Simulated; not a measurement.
# Optical response of a layer of Ga2SeS (model structure)

A sheet has no bulk dielectric constant, so the results for Ga2SeS (model structure) are given per area. The cell was made here by substitution or stacking, whether or not such a phase is known.

Main program and level: unnamed code; DFT, PBE, plane-wave PAW, default files, scalar-relativistic, independent-particle optical response without local fields.

### Step 1. Set-up

The cell holds 4 atoms: 1 Se, 2 Ga and 1 S. Cell: a = 3.711 Å, b = 3.711 Å, c = 33.206 Å, α = 90.0°, β = 90.0°, γ = 60.0°. The S of the upper face replaced by Se in a single layer of GaS. Vacuum lies along c. The height across the vacuum is the one that the program set for its solve, not the one typed.

### Step 2. Relaxation

Spectra hang on bond lengths, so the cell is first brought to its minimum.

This step: DFT, PBE, plane-wave PAW, default files, scalar-relativistic, relaxation.

input.yaml reads:

```yaml
crystal:
  lattice:
    - [3.71080564, 0.0, 0.0]
    - [1.85540283, 3.21365195, 0.0]
    - [0.0, 0.0, 20.56739631]
  atoms:
    - { symbol: Se, position: [0.0, 0.0, 0.61433657] }
    - { symbol: Ga, position: [0.66666667, 0.66666667, 0.56098839] }
    - { symbol: Ga, position: [0.66666667, 0.66666667, 0.43901161] }
    - { symbol: S, position: [0.33333333, 0.33333333, 0.38566343] }
  periodic: [true, true, false]
kpoints:
  mp_grid: { grid: [8, 8, 1] }
scf:
  occupations: { method: fermi_dirac, width: 0.05 }
hamiltonian:
  xc: pbe
  pseudopotentials: { kind: paw }
output:
  forces: true
  stress: true
relax:
  f_tol: 0.02
  max_steps: 50
  cell: {}
```

Command:

```
> dft run input.yaml --threads 4 --pin off --max-ram 8192MiB --backend cpu --events-out ev --progress --plain --runs-dir out
```

Numbers of over 12 decimals in the logs are rounded to 6 here.

The log of the run:

```text
Warning: crystal.periodic: the lattice vector that does not repeat stood 0.000° off the slab's normal, 20.567 Å along it as the deck builds it. The run solves the slab on a vector along the normal, 33.206 Å long, with every atom where it was (on the deck's vector they left 15.86 Å outside them, and the widest stretch free of ions among them is 2.51 Å). A fractional position that the run reports is one of the run's ce [...]
crystal.periodic: the lattice vector that does not repeat stood 0.000° off the slab's normal, 20.567 Å along it as the deck builds it. The run solves the slab on a vector along the normal, 33.206 Å long, with every atom where it was (on the deck's vector they left 15.86 Å outside them, and the widest stretch free of ions among them is 2.51 Å). A fractional position that the run reports is one of the run's cell, which [...]
Engine: dft, x86_64-unknown-linux-gnu
Pseudopotentials: kind: paw
Pseudopotential: Se, paw, valence charge 16, recommended cutoff 420 eV (normal), Se.paw
Pseudopotential: Ga, paw, valence charge 13, recommended cutoff 420 eV (normal), Ga.paw
Pseudopotential: S, paw, valence charge 6, recommended cutoff 420 eV (normal), S.paw
Functional definition: PBE
  parameter kappa = 0.804
  parameter beta = 0.066725
  exchange = pbe_x(kappa = kappa, mu = beta*pi^2/3)
  correlation = pbe_c(beta = beta)
Crystal: 4 atoms, lattice volume = 395.994 Å³
Basis set: ecut = 420 eV, 7803 PW (Γ), exchange–correlation on 50×50×450 points (8 copies of the dense FFT grid, shifted against one another)
Bands: 29, of which v1, the nominal top of the filled ones, is band 24 counted from 1 (23 counted from 0)
Symmetry: 6 space group operations
Space group: P3m1 (ITA 156), of the structure as read, at distance tolerance 7.3e-5 Å
k-points: 10 of 64 (time reversal used)
Non-local potential: Se, projectors of the file, l = 0: 2, l = 1: 2, l = 2: 3, l = 3: 1
Non-local potential: Ga, projectors of the file, l = 0: 2, l = 1: 2, l = 2: 3, l = 3: 1
Non-local potential: S, projectors of the file, l = 0: 2, l = 1: 2, l = 2: 2
PAW form: soft (Blöchl's): semilocal exchange-correlation on the pseudo side does not see the compensation charge
PAW one-centre angular grid: Se, 590 points (default); XC on 64 Gauss nodes
PAW one-centre angular grid: Ga, 590 points (default); XC on 64 Gauss nodes
PAW one-centre angular grid: S, 110 points (default); XC on 64 Gauss nodes
Initial density: superposition of atomic densities (neutral atoms: chi_scale 0, normalization atom), corrected by the library's trained network
Initial wavefunctions: pseudopotential atomic-orbital guess
Functional: x = pbe(κ = 0.804, μ = 0.219515), c = pbe(β = 0.066725)
SCF iter   1: F=—  HF=-13939.543405 eV  |F-HF|=—  |Δ(HF+E_count)|=         —  Δρ=9.46e-4  dr2=2.15e-2  ethr=1.77e-3  ⟨swp⟩=10.8  Hψ=1733  notcnv=0
preconditioner: auto → Resta (q_TF=auto, 1.919 Å⁻¹)  ε∞=1.6  [insulator: Δε(μ)=1.937 eV  Ē_g=14.296 eV  σ=0.050 eV  W_gap=1.00  n_scr=20 (ndim 8)  ℏωp=11.5 eV  f_vac=0.749  D(μ)=0.00/eV (n_scr^D=0)  ε∞_Penn≈1.6  vacuum switching on, ρ_ref=1.5e-2 e/Å³]
SCF iter   2: F=—  HF=-13939.547983 eV  |F-HF|=—  |Δ(HF+E_count)|=   4.58e-3  Δρ=1.10e-3  dr2=5.61e-2  ethr=4.48e-5  ⟨swp⟩=3.4  Hψ=659  notcnv=0  defer=7
SCF iter   3: F=—  HF=-13939.541893 eV  |F-HF|=—  |Δ(HF+E_count)|=   6.09e-3  Δρ=3.00e-4  dr2=1.16e-3  ethr=4.48e-5  ⟨swp⟩=2.7  Hψ=373  notcnv=0  defer=7
SCF iter   4: F=—  HF=-13939.542108 eV  |F-HF|=—  |Δ(HF+E_count)|=   2.15e-4  Δρ=1.63e-4  dr2=2.41e-4  ethr=2.41e-6  ⟨swp⟩=3.4  Hψ=601  notcnv=0  defer=6
SCF iter   5: F=—  HF=-13939.542160 eV  |F-HF|=—  |Δ(HF+E_count)|=   5.19e-5  Δρ=5.61e-5  dr2=1.14e-5  ethr=5.02e-7  ⟨swp⟩=2.7  Hψ=521  notcnv=0  defer=6
SCF iter   6: F=—  HF=-13939.542185 eV  |F-HF|=—  |Δ(HF+E_count)|=   2.47e-5  Δρ=1.25e-5  dr2=1.01e-6  ethr=2.38e-8  ⟨swp⟩=3.1  Hψ=564  notcnv=0  defer=6
SCF iter   7: F=-13939.542186 eV  HF=-13939.542185 eV  |F-HF|=3.24e-7  |Δ(HF+E_count)|=   6.69e-7  Δρ=5.02e-6  dr2=8.23e-8  ethr=2.08e-10  ⟨swp⟩=4.8  Hψ=1655  notcnv=0
SCF 1 converged in 7 iterations: F = -13939.542186 eV  dr2 = 8.23e-8
  greatest PAW one-centre occupation: 1.000 electrons in one spin orbital (limit 2), on the Se atom at site 0 (counted from 0), in its partial waves of l = 2
relax step   1: F+E_penalty+E_count = -13939.54218562 eV  Δ(F+E_penalty+E_count) = +0.000e0 eV  max|allowed force component| = 1.254e0 eV/Å  Δτ_max = 0.0000 Å  P = +1.469 N/m  Ω = 395.994 Å³  fix = [c, alpha, beta]  reactions: c +0.000 N/m  (7 SCF iters, dr2 threshold 1.00e-7 eV, accepted)
Crystal: 4 atoms, lattice volume = 398.221 Å³
Basis set: ecut = 420 eV, 7851 PW (Γ), exchange–correlation on 50×50×450 points (8 copies of the dense FFT grid, shifted against one another)
Initial density: handed on by an earlier stage of this run
Initial wavefunctions: those handed on with the density
iter 1 solved again at ethr=2.46e-4 eV; its pass at ethr=3.10e-3 eV (dr2=1.18e-1 eV) is discarded
SCF iter   1: F=—  HF=-13939.636469 eV  |F-HF|=—  |Δ(HF+E_count)|=         —  Δρ=2.28e-3  dr2=1.18e-1  ethr=2.46e-4  ⟨swp⟩=2.2  Hψ=1746  notcnv=0
preconditioner: auto → Resta (q_TF=auto, 1.918 Å⁻¹)  ε∞=1.7  [insulator: Δε(μ)=1.986 eV  Ē_g=14.216 eV  σ=0.050 eV  W_gap=1.00  n_scr=20 (ndim 8)  ℏωp=11.5 eV  f_vac=0.748  D(μ)=0.00/eV (n_scr^D=0)  ε∞_Penn≈1.7  vacuum switching on, ρ_ref=1.5e-2 e/Å³]
SCF iter   2: F=—  HF=-13939.658191 eV  |F-HF|=—  |Δ(HF+E_count)|=   2.17e-2  Δρ=3.10e-3  dr2=3.42e-1  ethr=2.45e-4  ⟨swp⟩=6.0  Hψ=713  notcnv=0  defer=5  recentre
SCF iter   3: F=—  HF=-13939.622975 eV  |F-HF|=—  |Δ(HF+E_count)|=   3.52e-2  Δρ=1.46e-3  dr2=1.42e-2  ethr=2.45e-4  ⟨swp⟩=4.8  Hψ=496  notcnv=0  defer=7
SCF iter   4: F=—  HF=-13939.620335 eV  |F-HF|=—  |Δ(HF+E_count)|=   2.64e-3  Δρ=2.01e-4  dr2=1.47e-4  ethr=2.96e-5  ⟨swp⟩=3.3  Hψ=509  notcnv=0  defer=7
SCF iter   5: F=—  HF=-13939.620349 eV  |F-HF|=—  |Δ(HF+E_count)|=   1.48e-5  Δρ=7.18e-5  dr2=3.64e-5  ethr=3.06e-7  ⟨swp⟩=3.1  Hψ=646  notcnv=0  defer=7
SCF iter   6: F=—  HF=-13939.620346 eV  |F-HF|=—  |Δ(HF+E_count)|=   3.34e-6  Δρ=3.33e-5  dr2=3.80e-6  ethr=7.57e-8  ⟨swp⟩=2.8  Hψ=447  notcnv=0  defer=7
SCF iter   7: F=-13939.620347 eV  HF=-13939.620347 eV  |F-HF|=2.91e-8  |Δ(HF+E_count)|=   1.46e-6  Δρ=7.58e-6  dr2=3.55e-7  ethr=8.33e-10  ⟨swp⟩=5.1  Hψ=1600  notcnv=0
SCF 2 converged in 7 iterations: F = -13939.620347 eV  dr2 = 3.55e-7
relax step   2: F+E_penalty+E_count = -13939.62034741 eV  Δ(F+E_penalty+E_count) = -7.816e-2 eV  max|allowed force component| = 8.528e-2 eV/Å  Δτ_max = 0.0689 Å  P = +0.264 N/m  Ω = 398.221 Å³  energy of the carried Pulay correction = -9.746e-5 eV  fix = [c, alpha, beta]  reactions: c +0.000 N/m  (7 SCF iters, dr2 threshold 4.00e-7 eV, accepted)
Crystal: 4 atoms, lattice volume = 400.370 Å³
Basis set: ecut = 420 eV, 7887 PW (Γ), exchange–correlation on 50×50×450 points (8 copies of the dense FFT grid, shifted against one another)
iter 1 solved again at ethr=2.14e-6 eV; its pass at ethr=3.10e-3 eV (dr2=1.03e-3 eV) is discarded
SCF iter   1: F=—  HF=-13939.621691 eV  |F-HF|=—  |Δ(HF+E_count)|=         —  Δρ=3.06e-4  dr2=1.07e-3  ethr=2.14e-6  ⟨swp⟩=3.0  Hψ=1859  notcnv=0
preconditioner: auto → Resta (q_TF=auto, 1.916 Å⁻¹)  ε∞=1.6  [insulator: Δε(μ)=1.893 eV  Ē_g=14.232 eV  σ=0.050 eV  W_gap=1.00  n_scr=20 (ndim 8)  ℏωp=11.4 eV  f_vac=0.749  D(μ)=0.00/eV (n_scr^D=0)  ε∞_Penn≈1.6  vacuum switching on, ρ_ref=1.5e-2 e/Å³]
SCF iter   2: F=—  HF=-13939.621741 eV  |F-HF|=—  |Δ(HF+E_count)|=   5.04e-5  Δρ=2.57e-4  dr2=2.13e-3  ethr=2.14e-6  ⟨swp⟩=2.7  Hψ=366  notcnv=0
SCF iter   3: F=—  HF=-13939.621519 eV  |F-HF|=—  |Δ(HF+E_count)|=   2.22e-4  Δρ=1.30e-4  dr2=1.12e-4  ethr=2.14e-6  ⟨swp⟩=2.2  Hψ=333  notcnv=0
SCF iter   4: F=—  HF=-13939.621510 eV  |F-HF|=—  |Δ(HF+E_count)|=   9.23e-6  Δρ=5.05e-5  dr2=1.21e-5  ethr=2.33e-7  ⟨swp⟩=2.4  Hψ=484  notcnv=0
SCF iter   5: F=—  HF=-13939.621510 eV  |F-HF|=—  |Δ(HF+E_count)|=   1.90e-8  Δρ=1.86e-5  dr2=1.05e-6  ethr=2.53e-8  ⟨swp⟩=3.0  Hψ=540  notcnv=0
SCF iter   6: F=-13939.621510 eV  HF=-13939.621510 eV  |F-HF|=1.02e-7  |Δ(HF+E_count)|=   2.39e-7  Δρ=5.38e-6  dr2=9.84e-8  ethr=8.33e-10  ⟨swp⟩=6.5  Hψ=1434  notcnv=0
SCF 3 converged in 6 iterations: F = -13939.621510 eV  dr2 = 9.84e-8
relax step   3: F+E_penalty+E_count = -13939.62151038 eV  Δ(F+E_penalty+E_count) = -1.163e-3 eV  max|allowed force component| = 2.873e-2 eV/Å  Δτ_max = 0.0145 Å  P = +0.136 N/m  Ω = 400.370 Å³  energy of the carried Pulay correction = -1.910e-4 eV  fix = [c, alpha, beta]  reactions: c +0.000 N/m  (6 SCF iters, dr2 threshold 4.00e-7 eV, accepted)
[...]
relax step   4: F+E_penalty+E_count = -13939.62160859 eV  Δ(F+E_penalty+E_count) = -9.821e-5 eV  max|allowed force component| = 6.073e-3 eV/Å  Δτ_max = 0.0020 Å  P = +0.025 N/m  Ω = 400.945 Å³  energy of the carried Pulay correction = -2.159e-4 eV  fix = [c, alpha, beta]  reactions: c +0.000 N/m  (5 SCF iters, dr2 threshold 5.16e-8 eV, accepted)
Initial wavefunctions: pseudopotential atomic-orbital guess (no wavefunctions were taken with the density)
iter 1 solved again at ethr=7.99e-7 eV; its pass at ethr=3.10e-3 eV (dr2=3.83e-4 eV) is discarded
SCF iter   1: F=—  HF=-13939.615168 eV  |F-HF|=—  |Δ(HF+E_count)|=         —  Δρ=1.47e-4  dr2=2.02e-6  ethr=7.99e-7  ⟨swp⟩=4.1  Hψ=2711  notcnv=0
preconditioner: auto → Resta (q_TF=auto, 1.915 Å⁻¹)  ε∞=1.6  [insulator: Δε(μ)=1.885 eV  Ē_g=14.219 eV  σ=0.050 eV  W_gap=1.00  n_scr=20 (ndim 8)  ℏωp=11.4 eV  f_vac=0.749  D(μ)=0.00/eV (n_scr^D=0)  ε∞_Penn≈1.6  vacuum switching on, ρ_ref=1.5e-2 e/Å³]
SCF iter   2: F=—  HF=-13939.619378 eV  |F-HF|=—  |Δ(HF+E_count)|=   4.21e-3  Δρ=7.40e-5  dr2=7.48e-7  ethr=4.22e-9  ⟨swp⟩=3.6  Hψ=771  notcnv=0
SCF iter   3: F=—  HF=-13939.621242 eV  |F-HF|=—  |Δ(HF+E_count)|=   1.86e-3  Δρ=2.77e-5  dr2=6.81e-7  ethr=1.56e-9  ⟨swp⟩=3.0  Hψ=535  notcnv=0
SCF iter   4: F=—  HF=-13939.621764 eV  |F-HF|=—  |Δ(HF+E_count)|=   5.22e-4  Δρ=6.33e-6  dr2=6.07e-7  ethr=1.42e-9  ⟨swp⟩=3.0  Hψ=388  notcnv=0
SCF iter   5: F=—  HF=-13939.621806 eV  |F-HF|=—  |Δ(HF+E_count)|=   4.17e-5  Δρ=1.96e-6  dr2=7.97e-9  ethr=1.26e-9  ⟨swp⟩=2.2  Hψ=366  notcnv=0
SCF iter   6: F=—  HF=-13939.621816 eV  |F-HF|=—  |Δ(HF+E_count)|=   1.02e-5  Δρ=4.87e-7  dr2=1.48e-9  ethr=1.66e-11  ⟨swp⟩=4.3  Hψ=741  notcnv=0
SCF iter   7: F=—  HF=-13939.621817 eV  |F-HF|=—  |Δ(HF+E_count)|=   9.51e-7  Δρ=1.97e-7  dr2=1.46e-10  ethr=3.08e-12  ⟨swp⟩=2.4  Hψ=362  notcnv=0
SCF iter   8: F=-13939.621817 eV  HF=-13939.621817 eV  |F-HF|=7.31e-9  |Δ(HF+E_count)|=   2.25e-7  Δρ=4.75e-8  dr2=1.13e-11  ethr=1.00e-12  ⟨swp⟩=7.2  Hψ=2002  notcnv=0
SCF 5 converged in 8 iterations: F = -13939.621817 eV  dr2 = 1.13e-11
relax step   5: F+E_penalty+E_count = -13939.62181688 eV  Δ(F+E_penalty+E_count) = -2.083e-4 eV  max|allowed force component| = 6.038e-3 eV/Å  Δτ_max = 0.0000 Å  P = +0.024 N/m  Ω = 400.945 Å³  fix = [c, alpha, beta]  reactions: c +0.000 N/m  stress off target by 2.44e-2 N/m on what of the cell is left free  SCF on the basis re-selected at this cell (its energy is not comparable with the rows above)  (8 SCF iters)
basis re-selected at this cell: Δ(F+E_penalty+E_count) = -2.083e-4 eV, ΔP = -0.000 N/m vs the last step (what re-selecting the basis moved, of the pressure what is left beyond the Pulay correction that the steps carried, after the strain that the cell walked since its last selection, with what the two solves' SCF thresholds leave and, on support functions, any second-order correction that the steps lacked; it is no m [...]
SCF converged after 8 iterations
Free energy (F): -13939.621817 eV
Harris-Foulkes:  -13939.621817 eV  (|F-HF|=7.31e-9)
Internal energy: -13939.621817 eV  (E = F + TS)
E sigma→0 (E₀):  -13939.621817 eV
Fermi energy:    -4.980230 eV
--- Per-component energies (eV) ---
  E_band       = -1128.421121
  E_kinetic    = 454.354720
  E_local      = -113804.443184  (includes V_loc(G=0)·N_el)
  E_nonlocal   = 282.619279
  E_hartree    = 56424.006960
  E_xc         = -338.168881
  E_vxc        = -299.707206  (∫ρ·V_xc dr)
  E_paw        = -6489.715297  (= ΣΔE_a)
  E_vpaw       = -609.258223  (= ΣTr[D̂ρ^β])
  E_aug_tail   = -0.000789  (compensation charges beyond the density's cutoff)
  E_ewald      = 49531.725375
  E_smearing   = -0.000000  (= −TS)
  E_closure    = -0.000000  (closes the sum)
  Σ components = -13939.621817   (vs F -13939.621817, Δ=0.00e0)
--- Forces (eV/Å), atoms counted from 1 ---
  atom   1  Se    -0.00000000     0.00000000     0.00603765
  atom   2  Ga     0.00000000     0.00000000    -0.00488355
  atom   3  Ga    -0.00000000     0.00000000    -0.00245462
  atom   4  S      0.00000000    -0.00000000     0.00129987
  max |Σ_I F_I| component: 6.60e-7 eV/Å
--- 2D stress c σ (N/m, compression-positive) ---
        0.024371       0.000000       0.000000
        0.000000       0.024371       0.000000
        0.000000       0.000000       0.000000
  P = ½ c Tr σ = 0.0244 N/m
--- Relaxed structure (4 steps of the walk, 4 accepted, 1 SCFs on fresh bases) ---
  F+E_penalty+E_count = -13939.62181688 eV   max|allowed force component| = 6.038e-3 eV/Å   (the final SCF, on the basis selected at the relaxed cell)
  cell:  # Å, volume = 400.9447 Å³
    - [3.733927, -5.809477077813383e-9, 0]
    - [1.866964, 3.233676, 0]
    - [0, 0, 33.206422]
  atoms:
    - { symbol: Se, position: [6.013708043159761e-17, 3.238150491936625e-17, 0.381786] }
    - { symbol: Ga, position: [0.666667, 0.666667, 0.345480] }
    - { symbol: Ga, position: [0.666667, 0.666667, 0.271305] }
    - { symbol: S, position: [0.333333, 0.333333, 0.240189] }
```

The job ended after 11 s (4 threads of Intel Xeon Platinum 8559C (Emerald Rapids), shared host; peak memory 0.75 GiB).

With the open boundary the program solves in a cell lengthened to 33.2 Å along the normal; volumes below are of that cell.

Relaxation path:

| step | energy less that of the first step (eV) | largest force component (eV/Å) | volume (Å³) |
| --- | --- | --- | --- |
| 1 | 0.0000 | 1.2540 | 395.99 |
| 2 | -0.0782 | 0.0853 | 398.22 |
| 3 | -0.0793 | 0.0287 | 400.37 |
| 4 | -0.0794 | 0.0061 | 400.94 |
| 5* | -0.0796 | 0.0060 | 400.94 |

Relaxation steps marked * repeat the geometry before them on a plane-wave basis chosen anew for their cell, so energy and pressure can jump there.

Forces are held to the 6 operations that the run works with; a distortion that breaks them can't arise in this run.

| cell as run | before | after | change |
| --- | --- | --- | --- |
| a (Å) | 3.711 | 3.734 | +0.6 % |
| b (Å) | 3.711 | 3.734 | +0.6 % |

The atoms that moved most (Å, along periodic axes as changes of fractional coordinates times the final cell, across vacuum about the mean position):

| atom | dx | dy | dz | length |
| --- | --- | --- | --- | --- |
| Ga2 | 0.000 | 0.000 | -0.066 | 0.066 |
| S4 | 0.000 | 0.000 | 0.044 | 0.044 |
| Se1 | 0.000 | 0.000 | 0.042 | 0.042 |
| Ga3 | 0.000 | 0.000 | -0.020 | 0.020 |

The relaxation ends with a largest force component of 0.0060 eV/Å.

### Step 3. Ground state and bands

The self-consistent density comes first; it also tells whether there is a gap, which decides the occupations and the need for a Drude term.

This step: DFT, PBE, plane-wave PAW, default files, scalar-relativistic, ground state.

input.yaml reads:

```yaml
crystal:
  lattice:
    - [3.7339274017, -5.8e-09, 0.0]
    - [1.8669637059, 3.2336759828, 0.0]
    - [0.0, 0.0, 33.2064221917]
  atoms:
    - { symbol: Se, position: [0.0, 0.0, 0.3817863177] }
    - { symbol: Ga, position: [0.6666666667, 0.6666666667, 0.34547966] }
    - { symbol: Ga, position: [0.6666666667, 0.6666666667, 0.2713048544] }
    - { symbol: S, position: [0.3333333333, 0.3333333333, 0.2401893205] }
  periodic: [true, true, false]
kpoints:
  mp_grid: { grid: [8, 8, 1] }
  band_path:
    path:
      - [0.0, 0.0, 0.0]
      - [0.0, -0.5, 0.0]
      - [0.33333333, -0.33333333, 0.0]
      - [0.0, 0.0, 0.0]
    npoints: 20
scf:
  occupations: { method: fermi_dirac, width: 0.05 }
  n_extra_bands: 8
hamiltonian:
  xc: pbe
  pseudopotentials: { kind: paw }
output:
  forces: true
  stress: true
  populations: true
  write_bands: true
```

The log of the run:

```text
[...]
Crystal: 4 atoms, lattice volume = 400.945 Å³
Basis set: ecut = 420 eV, 7899 PW (Γ), exchange–correlation on 50×50×450 points (8 copies of the dense FFT grid, shifted against one another)
Bands: 32, of which v1, the nominal top of the filled ones, is band 24 counted from 1 (23 counted from 0)
Symmetry: 6 space group operations
[...]
k-points: 10 of 64 (time reversal used)
[...]
SCF iter   1: F=—  HF=-13939.624483 eV  |F-HF|=—  |Δ(HF+E_count)|=         —  Δρ=1.04e-3  dr2=2.29e-2  ethr=1.77e-3  ⟨swp⟩=9.7  Hψ=1897  notcnv=0  defer=8
[...]
SCF iter   8: F=-13939.621817 eV  HF=-13939.621817 eV  |F-HF|=7.09e-8  |Δ(HF+E_count)|=   6.09e-7  Δρ=2.25e-6  dr2=1.74e-8  ethr=2.08e-10  ⟨swp⟩=17.7  Hψ=2162  notcnv=0
SCF 1 converged in 8 iterations: F = -13939.621817 eV  dr2 = 1.74e-8
[...]
NSCF: frozen V_eff on 61 k-points
SCF converged after 8 iterations
Free energy (F): -13939.621817 eV
[...]
Internal energy: -13939.621817 eV  (E = F + TS)
E sigma→0 (E₀):  -13939.621817 eV
Fermi energy:    -4.980082 eV
[...]
--- Forces (eV/Å), atoms counted from 1 ---
  atom   1  Se     0.00000000     0.00000000     0.00604214
  atom   2  Ga     0.00000000    -0.00000000    -0.00488988
  atom   3  Ga     0.00000000     0.00000000    -0.00245332
  atom   4  S     -0.00000000    -0.00000000     0.00128524
  max |Σ_I F_I| component: 1.58e-5 eV/Å
--- 2D stress c σ (N/m, compression-positive) ---
        0.024294      -0.000000       0.000000
       -0.000000       0.024294       0.000000
        0.000000       0.000000       0.000000
  P = ½ c Tr σ = 0.0243 N/m
--- Band table (eV; the first three rows and the last of 10) ---
  k-point 0: bands = [... 20 lower, -7.1919, -6.2953, -6.2953, -6.0798, -4.0937, -2.8294, -1.0961 (-1.0961°), -1.0961 (-1.0961°), ... 4 higher]
  k-point 1: bands = [... 20 lower, -7.3904, -7.3485, -6.5368, -5.9797, -3.3552, -2.1087, -1.6474 (-1.6474°), -0.8359 (-0.8359°), ... 4 higher]
  k-point 2: bands = [... 20 lower, -8.2018, -7.8074, -7.0253, -6.1184, -3.2331, -2.4809, -1.7674, -0.4828 (-0.4828°), ... 4 higher]
  k-point 9: bands = [... 20 lower, -9.3801, -7.9995, -7.8477, -7.2056, -2.8345, -2.4073, -2.2784, 0.1070, ... 4 higher]
  ° read free of the cell's end (the report's vacuum.weakly_bound_levels)
--- Löwdin populations: 4 sites ---
  site symbol       q [e]
     0     Se     16.0327
     1     Ga     12.9100
     2     Ga     12.8019
     3      S      6.1190
  spilling = 0.002842 (of n_electrons = 48.000000)
```

Wall time 9 s (4 threads); peak memory 1 GiB.

Numbers from this step:

```
free energy                  : -13939.6218 eV
Fermi energy                 : -4.980 eV
gap by band count            : 1.886 eV
electrons                    : 48
symmetry operations          : 6
gap on the k-mesh            : 1.886 eV
gap on the path              : 1.879 eV
least direct gap on the path : 1.986 eV
```

There is a gap, 1.88 eV on the path, so no carriers' term is needed. The cell is left with forces up to 0.01 eV/Å after its relaxation.

The electronic bands at the labelled points (eV, zero at the Fermi level; v1 is the highest filled band, c1 the lowest empty one):

| point | v4 | v3 | v2 | v1 | c1 | c2 | c3 | c4 |
| --- | --- | --- | --- | --- | --- | --- | --- | --- |
| Γ | -2.21 | -1.31 | -1.31 | -1.10 | 0.89 | 2.15 | 3.88 | 3.88 |
| halfway | -3.22 | -2.83 | -2.04 | -1.14 | 1.75 | 2.50 | 3.21 | 4.50 |
| M | -3.42 | -3.32 | -2.60 | -1.93 | 1.33 | 1.76 | 2.28 | 4.52 |
| halfway | -3.91 | -3.22 | -2.95 | -2.02 | 1.91 | 2.30 | 3.17 | 3.96 |
| K | -4.60 | -2.88 | -2.73 | -2.46 | 2.35 | 2.47 | 2.53 | 5.62 |
| halfway | -3.36 | -3.12 | -2.74 | -1.18 | 2.46 | 2.59 | 3.55 | 4.28 |
| Γ | -2.21 | -1.31 | -1.31 | -1.10 | 0.89 | 2.15 | 3.88 | 3.88 |

(Part 1 of 2 ends here.)

[Logs are printed without paths, hosts, clocks, repeated set-up lines and the standing remarks that a program may print on its own settings, such as how far it seeks lower states.]

[Hosts, paths, dates, database ids (printed as entryN), source tags and the programs' standing remarks are cut or masked in the printed files.]
